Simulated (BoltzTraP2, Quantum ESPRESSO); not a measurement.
# Band extrema and thermoelectric coefficients of HfS2, part 3 of 5

Aim: where do the bands of HfS2 have their extrema, how heavy are electrons and holes, and what Seebeck coefficient follows?

Quantum ESPRESSO 7.5; DFT PBE, scalar-relativistic, plane waves, PseudoDojo norm-conserving pseudopotentials.

So far, gap on the ground-state mesh (eV): step 2 (a first look on a coarse mesh) 1.24; step 3 (ground state) 1.23.

**4. Bands over the whole zone**

A mesh of 18×18×10 points at fixed density shows where the extrema lie and feeds the interpolation.

nscf.in

```
&CONTROL
  verbosity = 'high'
  calculation = 'nscf'
  prefix      = 'x'
  outdir      = './tmp'
  pseudo_dir  = './pseudo'
/
&SYSTEM
  nbnd = 21
  ibrav       = 0
  nat         = 3
  ntyp        = 2
  ecutwfc     = 58.0
  occupations = 'fixed'
/
&ELECTRONS
  diago_full_acc = .true.
  diago_thr_init = 1.0d-9
  conv_thr         = 1.0d-12
  mixing_beta      = 0.7
  electron_maxstep = 100
/
ATOMIC_SPECIES
 Hf    178.4900  Hf.upf
 S      32.0600  S.upf
CELL_PARAMETERS angstrom
     3.639664000    0.000000000    0.000000000
    -1.819832000    3.152042000    0.000000000
     0.000000000    0.000000000    6.055562000
ATOMIC_POSITIONS crystal
 Hf     0.000000000   0.000000000   0.000000000
 S      0.666667000   0.333333000   0.763952000
 S      0.333333000   0.666667000   0.236048000
K_POINTS automatic
 18 18 10 0 0 0
```

Launch:

```
$ OMP_NUM_THREADS=1 mpirun -n 8 pw.x -nk 8 -in nscf.in > nscf.out
```

The program printed:

```text
[banner, memory and clock lines left out]
Program PWSCF v.7.5

     Atomic positions and unit cell read from directory:
     ./tmp/x.save/

     Message from routine setup:
     using ibrav=0 with symmetry is DISCOURAGED, use correct ibrav instead

     G-vector sticks info

     bravais-lattice index     =            0
     lattice parameter (alat)  =       6.8780  a.u.
     unit-cell volume          =     468.8181 (a.u.)^3
     number of atoms/cell      =            3
     number of atomic types    =            2
     number of electrons       =        24.00
     number of Kohn-Sham states=           21
     kinetic-energy cutoff     =      58.0000  Ry
     charge density cutoff     =     232.0000  Ry
     Exchange-correlation= PBE
                           (   1   4   3   4   0   0   0)

     celldm(1)=   6.877968  celldm(2)=   0.000000  celldm(3)=   0.000000
     celldm(4)=   0.000000  celldm(5)=   0.000000  celldm(6)=   0.000000

     crystal axes: (cart. coord. in units of alat)
               a(1) = (   1.000000   0.000000   0.000000 )
               a(2) = (  -0.500000   0.866026   0.000000 )
               a(3) = (   0.000000   0.000000   1.663770 )

     reciprocal axes: (cart. coord. in units 2 pi/alat)
               b(1) = (  1.000000  0.577350 -0.000000 )
               b(2) = (  0.000000  1.154700  0.000000 )
               b(3) = (  0.000000 -0.000000  0.601045 )

     PseudoPot. # 1 for Hf read from file:
     ./pseudo/Hf.upf
     Pseudo is Norm-conserving + core correction, Zval = 12.0
     Using radial grid of 1656 points,  8 beta functions with:
                l(1) =   0
                l(2) =   0
                l(3) =   1
                l(4) =   1
                l(5) =   2
                l(6) =   2
                l(7) =   3
                l(8) =   3

     PseudoPot. # 2 for S  read from file:
     ./pseudo/S.upf
     Pseudo is Norm-conserving + core correction, Zval =  6.0
     Using radial grid of 1148 points,  6 beta functions with:
                l(1) =   0
                l(2) =   0
                l(3) =   1
                l(4) =   1
                l(5) =   2
                l(6) =   2

     atomic species   valence    mass     pseudopotential
     Hf               12.00   178.49000     Hf( 1.00)
     S                 6.00    32.06000     S ( 1.00)

     12 Sym. Ops., with inversion, found

   Cartesian axes

     site n.     atom                  positions (alat units)
         1        Hf     tau(   1) = (   0.0000000   0.0000000   0.0000000  )
         2        S      tau(   2) = (   0.5000005   0.2886749   1.2710400  )
         3        S      tau(   3) = (  -0.0000005   0.5773507   0.3927295  )

   Crystallographic axes

     site n.     atom                  positions (cryst. coord.)
         1        Hf     tau(   1) = (  0.0000000  0.0000000  0.0000000  )
         2        S      tau(   2) = (  0.6666670  0.3333330  0.7639520  )
         3        S      tau(   3) = (  0.3333330  0.6666670  0.2360480  )

     number of k points=   330
                       cart. coord. in units 2pi/alat
        k(    1) = (   0.0000000   0.0000000   0.0000000), wk =   0.0006173
        k(    2) = (   0.0000000   0.0000000   0.0601045), wk =   0.0012346
        k(    3) = (   0.0000000   0.0000000   0.1202090), wk =   0.0012346
        k(    4) = (   0.0000000   0.0000000   0.1803134), wk =   0.0012346
        k(    5) = (   0.0000000   0.0000000   0.2404179), wk =   0.0012346
        k(    6) = (   0.0000000   0.0000000  -0.3005224), wk =   0.0006173
        [...]

                       cryst. coord.
        k(    1) = (   0.0000000   0.0000000   0.0000000), wk =   0.0006173
        k(    2) = (   0.0000000   0.0000000   0.1000000), wk =   0.0012346
        k(    3) = (   0.0000000   0.0000000   0.2000000), wk =   0.0012346
        k(    4) = (   0.0000000   0.0000000   0.3000000), wk =   0.0012346
        k(    5) = (   0.0000000   0.0000000   0.4000000), wk =   0.0012346
        k(    6) = (   0.0000000   0.0000000  -0.5000000), wk =   0.0006173
        [...]

     Dense  grid:    27991 G-vectors     FFT dimensions: (  36,  36,  60)

     Dynamical RAM for                 wfc:       1.12 MB

     Dynamical RAM for     wfc (w. buffer):       1.12 MB

     Dynamical RAM for           str. fact:       0.85 MB

     Dynamical RAM for           local pot:       0.00 MB

     Dynamical RAM for          nlocal pot:       3.63 MB

     Dynamical RAM for                qrad:       5.87 MB

     Dynamical RAM for          rho,v,vnew:       3.06 MB

     Dynamical RAM for           G-vectors:       1.82 MB

     Dynamical RAM for          h,s,v(r/c):       0.08 MB

     Dynamical RAM for          <psi|beta>:       0.02 MB

     Dynamical RAM for                 psi:       2.24 MB

     Dynamical RAM for                hpsi:       2.24 MB

     Dynamical RAM for      wfcinit/wfcrot:       2.25 MB

     The potential is recalculated from file :
     ./tmp/x.save/charge-density

     Starting wfcs are   18 randomized atomic wfcs +    3 random wfcs

     Band Structure Calculation
     Davidson diagonalization with overlap

     Computing kpt #:     1  of    42 on this pool

     Computing kpt #:     2  of    42 on this pool

     Computing kpt #:     3  of    42 on this pool

     Computing kpt #:     4  of    42 on this pool

     Computing kpt #:     5  of    42 on this pool

     Computing kpt #:     6  of    42 on this pool

     Computing kpt #:     7  of    42 on this pool

     Computing kpt #:     8  of    42 on this pool

     Computing kpt #:     9  of    42 on this pool

     Computing kpt #:    10  of    42 on this pool

     Computing kpt #:    11  of    42 on this pool

     Computing kpt #:    12  of    42 on this pool

     Computing kpt #:    13  of    42 on this pool

     Computing kpt #:    14  of    42 on this pool

     Computing kpt #:    15  of    42 on this pool

     Computing kpt #:    16  of    42 on this pool

[...]
Computing kpt #:    35  of    42 on this pool

     Computing kpt #:    36  of    42 on this pool

     Computing kpt #:    37  of    42 on this pool

     Computing kpt #:    38  of    42 on this pool

     Computing kpt #:    39  of    42 on this pool

     Computing kpt #:    40  of    42 on this pool

     Computing kpt #:    41  of    42 on this pool

     Computing kpt #:    42  of    42 on this pool

     ethr =  1.00E-09,  avg # of iterations = 44.9

     End of band structure calculation

          k = 0.0000 0.0000 0.0000 (  3489 PWs)   bands (ev):

   -55.2762 -23.9216 -23.8128 -23.8127  -6.2717  -4.6179   2.1836   3.9696
     3.9696   6.6545   6.6774   6.6774   8.7651   8.7651   9.4471  12.2453
    12.3069  12.3069  12.6161  16.3071  16.3071

          k = 0.0000 0.0000 0.0601 (  3489 PWs)   bands (ev):

   -55.2762 -23.9216 -23.8128 -23.8127  -6.2586  -4.6424   2.2483   3.9720
     3.9720   6.5084   6.6688   6.6688   8.7623   8.7623   9.4903  12.3348
    12.3349  12.3629  12.6575  16.3233  16.3233

          k = 0.0000 0.0000 0.1202 (  3508 PWs)   bands (ev):

   -55.2762 -23.9216 -23.8128 -23.8127  -6.2225  -4.7079   2.4306   3.9784
     3.9784   6.1408   6.6466   6.6466   8.7548   8.7549   9.5759  12.4097
    12.4097  12.6272  12.8354  16.3607  16.3607

          k = 0.0000 0.0000 0.1803 (  3532 PWs)   bands (ev):

   -55.2762 -23.9217 -23.8128 -23.8127  -6.1740  -4.7919   2.6927   3.9864
     3.9864   5.6887   6.6193   6.6193   8.7456   8.7456   9.6459  12.5062
    12.5062  12.7905  13.2958  16.3949  16.3949

     [... levels at further points cut ...]
          k =-0.2778 0.5453-0.2404 (  3492 PWs)   bands (ev):

   -55.2693 -23.9608 -23.9234 -23.8802  -4.7934  -4.6921   2.7268   3.1619
     3.4833   4.6079   4.9265   5.0996   9.3999  10.0844  10.4739  12.5175
    13.3238  14.6637  15.1500  15.9239  16.0431

     highest occupied, lowest unoccupied level (ev):     6.7151    7.9224

     XML data file, pseudopotentials, collected wavefunctions
```

The job ended after 79 s (8 MPI ranks of Arm Neoverse N1, shared host; peak memory 0.08 GiB).

Numbers from this step:

```
gap on the band mesh : 1.207 eV
```

**5. Search between mesh points**

An extremum need not lie on a mesh point. Small steps around each candidate give slope and curvature, and a Newton step moves towards the true extremum.

bands.in

```
&CONTROL
  verbosity = 'high'
  calculation = 'bands'
  prefix      = 'x'
  outdir      = './tmp'
  pseudo_dir  = './pseudo'
/
&SYSTEM
  nbnd = 21
  ibrav       = 0
  nat         = 3
  ntyp        = 2
  ecutwfc     = 58.0
  occupations = 'fixed'
/
&ELECTRONS
  diago_full_acc = .true.
  diago_thr_init = 1.0d-9
  conv_thr         = 1.0d-12
  mixing_beta      = 0.7
  electron_maxstep = 100
/
ATOMIC_SPECIES
 Hf    178.4900  Hf.upf
 S      32.0600  S.upf
CELL_PARAMETERS angstrom
     3.639664000    0.000000000    0.000000000
    -1.819832000    3.152042000    0.000000000
     0.000000000    0.000000000    6.055562000
ATOMIC_POSITIONS crystal
 Hf     0.000000000   0.000000000   0.000000000
 S      0.666667000   0.333333000   0.763952000
 S      0.333333000   0.666667000   0.236048000
K_POINTS crystal
 19
   0.000000000  0.111111111  0.000000000 1
   0.030052240  0.096084991  0.000000000 1
   0.000000000  0.137137118  0.000000000 1
   0.000000000  0.111111111  0.050000000 1
   0.021250142  0.118889206  0.000000000 1
   0.021250142  0.082082874  0.000000000 1
   0.021250142  0.100486040  0.035355339 1
   0.021250142  0.100486040 -0.035355339 1
   0.000000000  0.129514277  0.035355339 1
   0.000000000  0.129514277 -0.035355339 1
  -0.030052240  0.126137231  0.000000000 1
   0.000000000  0.085085104  0.000000000 1
   0.000000000  0.111111111 -0.050000000 1
  -0.021250142  0.103333016  0.000000000 1
  -0.021250142  0.140139348  0.000000000 1
  -0.021250142  0.121736182 -0.035355339 1
  -0.021250142  0.121736182  0.035355339 1
   0.000000000  0.092707945 -0.035355339 1
   0.000000000  0.092707945  0.035355339 1
```

Launch:

```
$ OMP_NUM_THREADS=1 mpirun -n 8 pw.x -nk 8 -in bands.in > bands.out
```

The program printed:

```text
[banner, memory and clock lines left out]
Program PWSCF v.7.5

     Atomic positions and unit cell read from directory:
     ./tmp/x.save/

     Message from routine setup:
     using ibrav=0 with symmetry is DISCOURAGED, use correct ibrav instead

     G-vector sticks info

     bravais-lattice index     =            0
     lattice parameter (alat)  =       6.8780  a.u.
     unit-cell volume          =     468.8181 (a.u.)^3
     number of atoms/cell      =            3
     number of atomic types    =            2
     number of electrons       =        24.00
     number of Kohn-Sham states=           21
     kinetic-energy cutoff     =      58.0000  Ry
     charge density cutoff     =     232.0000  Ry
     Exchange-correlation= PBE
                           (   1   4   3   4   0   0   0)

     celldm(1)=   6.877968  celldm(2)=   0.000000  celldm(3)=   0.000000
     celldm(4)=   0.000000  celldm(5)=   0.000000  celldm(6)=   0.000000

     crystal axes: (cart. coord. in units of alat)
               a(1) = (   1.000000   0.000000   0.000000 )
               a(2) = (  -0.500000   0.866026   0.000000 )
               a(3) = (   0.000000   0.000000   1.663770 )

     reciprocal axes: (cart. coord. in units 2 pi/alat)
               b(1) = (  1.000000  0.577350 -0.000000 )
               b(2) = (  0.000000  1.154700  0.000000 )
               b(3) = (  0.000000 -0.000000  0.601045 )

     PseudoPot. # 1 for Hf read from file:
     ./pseudo/Hf.upf
     Pseudo is Norm-conserving + core correction, Zval = 12.0
     Using radial grid of 1656 points,  8 beta functions with:
                l(1) =   0
                l(2) =   0
                l(3) =   1
                l(4) =   1
                l(5) =   2
                l(6) =   2
                l(7) =   3
                l(8) =   3

     PseudoPot. # 2 for S  read from file:
     ./pseudo/S.upf
     Pseudo is Norm-conserving + core correction, Zval =  6.0
     Using radial grid of 1148 points,  6 beta functions with:
                l(1) =   0
                l(2) =   0
                l(3) =   1
                l(4) =   1
                l(5) =   2
                l(6) =   2

     atomic species   valence    mass     pseudopotential
     Hf               12.00   178.49000     Hf( 1.00)
     S                 6.00    32.06000     S ( 1.00)

     12 Sym. Ops., with inversion, found

   Cartesian axes

     site n.     atom                  positions (alat units)
         1        Hf     tau(   1) = (   0.0000000   0.0000000   0.0000000  )
         2        S      tau(   2) = (   0.5000005   0.2886749   1.2710400  )
         3        S      tau(   3) = (  -0.0000005   0.5773507   0.3927295  )

   Crystallographic axes

     site n.     atom                  positions (cryst. coord.)
         1        Hf     tau(   1) = (  0.0000000  0.0000000  0.0000000  )
         2        S      tau(   2) = (  0.6666670  0.3333330  0.7639520  )
         3        S      tau(   3) = (  0.3333330  0.6666670  0.2360480  )

     number of k points=    19
                       cart. coord. in units 2pi/alat
        k(    1) = (   0.0000000   0.1283000   0.0000000), wk =   0.1052632
        k(    2) = (   0.0300522   0.1283000   0.0000000), wk =   0.1052632
        k(    3) = (   0.0000000   0.1583523   0.0000000), wk =   0.1052632
        k(    4) = (   0.0000000   0.1283000   0.0300522), wk =   0.1052632
        k(    5) = (   0.0212501   0.1495502   0.0000000), wk =   0.1052632
        k(    6) = (   0.0212501   0.1070499   0.0000000), wk =   0.1052632
        [...]

                       cryst. coord.
        k(    1) = (   0.0000000   0.1111111   0.0000000), wk =   0.1052632
        k(    2) = (   0.0300522   0.0960850   0.0000000), wk =   0.1052632
        k(    3) = (   0.0000000   0.1371371   0.0000000), wk =   0.1052632
        k(    4) = (   0.0000000   0.1111111   0.0500000), wk =   0.1052632
        k(    5) = (   0.0212501   0.1188892   0.0000000), wk =   0.1052632
        k(    6) = (   0.0212501   0.0820829   0.0000000), wk =   0.1052632
        [...]

     Dense  grid:    27991 G-vectors     FFT dimensions: (  36,  36,  60)

     Dynamical RAM for                 wfc:       1.12 MB

     Dynamical RAM for     wfc (w. buffer):       1.12 MB

     Dynamical RAM for           str. fact:       0.85 MB

     Dynamical RAM for           local pot:       0.00 MB

     Dynamical RAM for          nlocal pot:       3.63 MB

     Dynamical RAM for                qrad:       5.87 MB

     Dynamical RAM for          rho,v,vnew:       3.06 MB

     Dynamical RAM for           G-vectors:       1.82 MB

     Dynamical RAM for          h,s,v(r/c):       0.08 MB

     Dynamical RAM for          <psi|beta>:       0.02 MB

     Dynamical RAM for                 psi:       2.24 MB

     Dynamical RAM for                hpsi:       2.24 MB

     Dynamical RAM for      wfcinit/wfcrot:       2.25 MB

     The potential is recalculated from file :
     ./tmp/x.save/charge-density

     Starting wfcs are   18 randomized atomic wfcs +    3 random wfcs

     Band Structure Calculation
     Davidson diagonalization with overlap

     Computing kpt #:     1  of     3 on this pool

     Computing kpt #:     2  of     3 on this pool

     Computing kpt #:     3  of     3 on this pool

     ethr =  1.00E-09,  avg # of iterations = 44.9

     End of band structure calculation

          k = 0.0000 0.1283 0.0000 (  3503 PWs)   bands (ev):

   -55.2755 -23.9172 -23.8354 -23.8178  -6.1296  -4.6412   2.3540   3.7986
     4.0455   5.8367   6.3486   6.7151   8.7833   9.1709   9.6666  11.8435
    12.2675  12.8372  13.6283  16.1133  16.7836

          k = 0.0301 0.1283 0.0000 (  3502 PWs)   bands (ev):

   -55.2754 -23.9170 -23.8364 -23.8182  -6.1220  -4.6425   2.3632   3.7917
     4.0478   5.8123   6.3163   6.7162   8.8247   9.1381   9.6898  11.8530
    12.2265  12.8930  13.6647  16.1075  16.8016

          k = 0.0000 0.1584 0.0000 (  3515 PWs)   bands (ev):

   -55.2751 -23.9151 -23.8464 -23.8203  -6.0583  -4.6526   2.4395   3.7316
     4.0809   5.5102   6.2229   6.7086   8.7410   9.3322   9.7697  11.8113
    12.2668  13.1064  13.9335  16.0635  17.0107

          k = 0.0000 0.1283 0.0301 (  3504 PWs)   bands (ev):

   -55.2755 -23.9172 -23.8354 -23.8178  -6.1266  -4.6463   2.3657   3.8024
     4.0416   5.8206   6.3608   6.6951   8.7823   9.1675   9.6910  11.8473
    12.2344  12.8648  13.6539  16.0684  16.8236

     [... levels at further points cut ...]
          k = 0.0000 0.1070 0.0213 (  3494 PWs)   bands (ev):

   -55.2757 -23.9185 -23.8287 -23.8163  -6.1705  -4.6371   2.3096   3.8461
     4.0213   6.0442   6.4413   6.6957   8.8008   9.0615   9.6134  11.8984
    12.2528  12.6840  13.4298  16.1306  16.6691

     XML data file, pseudopotentials, collected wavefunctions
```

Wall time 6 s (8 MPI ranks); peak memory 0.08 GiB; 47 s of CPU time.

**6. Locating the extrema**

bands.in

```
&CONTROL
  verbosity = 'high'
  calculation = 'bands'
  prefix      = 'x'
  outdir      = './tmp'
  pseudo_dir  = './pseudo'
/
&SYSTEM
  nbnd = 21
  ibrav       = 0
  nat         = 3
  ntyp        = 2
  ecutwfc     = 58.0
  occupations = 'fixed'
/
&ELECTRONS
  diago_full_acc = .true.
  diago_thr_init = 1.0d-9
  conv_thr         = 1.0d-12
  mixing_beta      = 0.7
  electron_maxstep = 100
/
ATOMIC_SPECIES
 Hf    178.4900  Hf.upf
 S      32.0600  S.upf
CELL_PARAMETERS angstrom
     3.639664000    0.000000000    0.000000000
    -1.819832000    3.152042000    0.000000000
     0.000000000    0.000000000    6.055562000
ATOMIC_POSITIONS crystal
 Hf     0.000000000   0.000000000   0.000000000
 S      0.666667000   0.333333000   0.763952000
 S      0.333333000   0.666667000   0.236048000
K_POINTS crystal
 19
   0.000000000  0.117262356  0.007705444 1
   0.010017413  0.112253649  0.007705444 1
   0.000000000  0.125937691  0.007705444 1
   0.000000000  0.117262356  0.024372111 1
   0.007083381  0.119855054  0.007705444 1
   0.007083381  0.107586276  0.007705444 1
   0.007083381  0.113720665  0.019490557 1
   0.007083381  0.113720665 -0.004079669 1
   0.000000000  0.123396744  0.019490557 1
   0.000000000  0.123396744 -0.004079669 1
  -0.010017413  0.122271062  0.007705444 1
   0.000000000  0.108587020  0.007705444 1
   0.000000000  0.117262356 -0.008961222 1
  -0.007083381  0.114669657  0.007705444 1
  -0.007083381  0.126938435  0.007705444 1
  -0.007083381  0.120804046 -0.004079669 1
  -0.007083381  0.120804046  0.019490557 1
   0.000000000  0.111127967 -0.004079669 1
   0.000000000  0.111127967  0.019490557 1
```

The program printed:

```text
[banner, memory and clock lines left out]
Program PWSCF v.7.5

     Atomic positions and unit cell read from directory:
     ./tmp/x.save/

     Message from routine setup:
     using ibrav=0 with symmetry is DISCOURAGED, use correct ibrav instead

     G-vector sticks info

     bravais-lattice index     =            0
     lattice parameter (alat)  =       6.8780  a.u.
     unit-cell volume          =     468.8181 (a.u.)^3
     number of atoms/cell      =            3
     number of atomic types    =            2
     number of electrons       =        24.00
[...]
12.2551  12.9055  13.7074  16.0919  16.8419

          k = 0.0000 0.1454 0.0046 (  3511 PWs)   bands (ev):

[...]
12.2592  12.9877  13.8055  16.0746  16.9153

          k = 0.0000 0.1354 0.0146 (  3511 PWs)   bands (ev):

[...]
12.2478  12.9050  13.7107  16.0766  16.8537

     [... levels at further points cut ...]
          k = 0.0000 0.1283 0.0117 (  3507 PWs)   bands (ev):

   -55.2755 -23.9172 -23.8354 -23.8178  -6.1292  -4.6419   2.3552   3.8003
     4.0438   5.8308   6.3538   6.7137   8.7832   9.1698   9.6729  11.8452
    12.2531  12.8421  13.6363  16.0955  16.7986

     XML data file, pseudopotentials, collected wavefunctions
```

Wall time 5.9 s (8 MPI ranks); peak memory 0.08 GiB; 47 s of CPU time.

[end of part 3 of 5]

[Launcher and loader lines and one remark on files are left out of these logs.]

[Logs are printed without paths, hosts, clocks, repeated set-up lines and the standing remarks that a program may print on its own settings, such as how far it seeks lower states.]

[Hosts, paths, dates, database ids (printed as entryN), source tags and the programs' standing remarks are cut or masked in the printed files.]
